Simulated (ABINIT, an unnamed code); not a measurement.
## Au (Gold): heat capacity C_V against temperature, fitted and tested on a withheld row

The database entry behind the starting cell differs from later determinations by our own check (0.1 to 0.3 % short, probably kX units), so it need not match the best structure at ambient conditions.

System: Au (Gold), 1 Au in the cell, space group Fm-3m. Cell as run: a = 2.937, b = 2.937, c = 2.937 Å, angles 60.0, 60.0, 60.0°, 1 atoms.

Method: DFT PBE, scalar-relativistic, plane waves, PseudoDojo norm-conserving pseudopotentials (ABINIT 10.8.3). Settings shared by all rows: cutoff 32 Ha, 16×16×16 k-mesh, nonlocal form Legendre, Gaussian occupations, smearing width 0.01 Ha, 4×4×4 q-mesh, DOS mesh 19×19×19. These meshes don't fix the electron-phonon coupling of Au (Gold): λ on the q mesh runs from 0.16 to 0.19 with the way of summing, weak coupling throughout. The base run prints -1.6 GPa, mostly the error of a finite basis; the relaxation, with a smoothed and higher cutoff, had brought the cell to rest. An error of this size shows a cutoff that is short for these files. λ is 0.19 by tetrahedra on the dense mesh and 0.20 by the unnamed code's sums without a broadening; neither is converged in the meshes. These are harmonic frequencies at zero temperature: anharmonic shifts and linewidths and thermal expansion are left out. Spin-orbit coupling is left out, which can matter for the heavy elements here. The cutoff lies under the value recommended for these files.

Harmonic thermodynamic functions per atom, summed over the density of states scaled to three modes an atom; melting is ignored.

The table, with one value held back:

| temperature (K) | heat capacity C_V (J/mol-atom/K) |
| --- | --- |
| 0 | 0.00 |
| 50 | 16.30 |
| 100 | 22.12 |
| 200 | 24.18 |
| 300 | ? |
| 400 | 24.75 |
| 500 | 24.82 |
| 600 | 24.86 |
| 700 | 24.88 |
| 800 | 24.89 |
| 900 | 24.90 |
| 1000 | 24.91 |

Q: What heat capacity C_V should the row at temperature = 300 K hold? Fit a suitable law to the other rows.

**Law.** At high temperature the harmonic heat capacity approaches 3R as C_V = 3R (1 − Θ²/20T² + b/T⁴), a parabola in 1/T², with Θ the second-moment Debye temperature. Only rows above 0.85 × 3R are used. In symbols, C_V = c0 + c1 w + c2 w², w = 10⁴/T², with heat capacity C_V in J/mol-atom/K.

**Fit.** Least squares on 9 rows gives c0 = 24.9422, c1 = -3.1183 and c2 = 0.29606.

```
temperature (K)         w  computed     fit  computed − fit
            100         1     22.12  22.120           0.000
            200      0.25     24.18  24.181          -0.001
            400    0.0625     24.75  24.748           0.002
            500      0.04     24.82  24.818           0.002
            600  0.027778     24.86  24.856           0.004
            700  0.020408     24.88  24.879           0.001
            800  0.015625     24.89  24.894          -0.004
            900  0.012346     24.90  24.904          -0.004
           1000      0.01     24.91  24.911          -0.001
```

The intercept, 24.94, stands against 3R = 24.94 J/(mol K). From the linear term, Θ = √(−20 × 10⁴ c1 / c0) = 158 K.

**Prediction.** At temperature = 300 K, w = 0.11111, so the law predicts 24.599 J/mol-atom/K. The computed value is 24.60 J/mol-atom/K, within one unit of its last digit of the prediction. The row lies between fitted rows, so this is an interpolation. The miss is of the size of the rounding of the printed values.

Measured cost of this study's runs, whether or not they are used above (ABINIT, PBE, Au, 1 atom, k-mesh 16×16×16, cutoff 32 Ha), on shared hosts:

| run | q-mesh | hardware | wall time |
| --- | --- | --- | --- |
| single point | – | 16 MPI ranks of Arm Neoverse V1 | 8.3 s |
| phonons by linear response | 4×4×4 | 16 MPI ranks of Arm Neoverse V1 | 31 min |
| phonon density of states | 4×4×4 | 1 thread of Arm Neoverse V1 | 0.62 s |

Each time is that of one step. Some steps read the files of earlier runs, which need not all be listed here.

[Host names and launcher messages were left out of these logs when they were recorded.]

[Logs are printed without paths, hosts, clocks, repeated set-up lines and the standing remarks that a program may print on its own settings, such as how far it seeks lower states.]

[Hosts, paths, dates, database ids (printed as entryN), source tags and the programs' standing remarks are cut or masked in the printed files.]
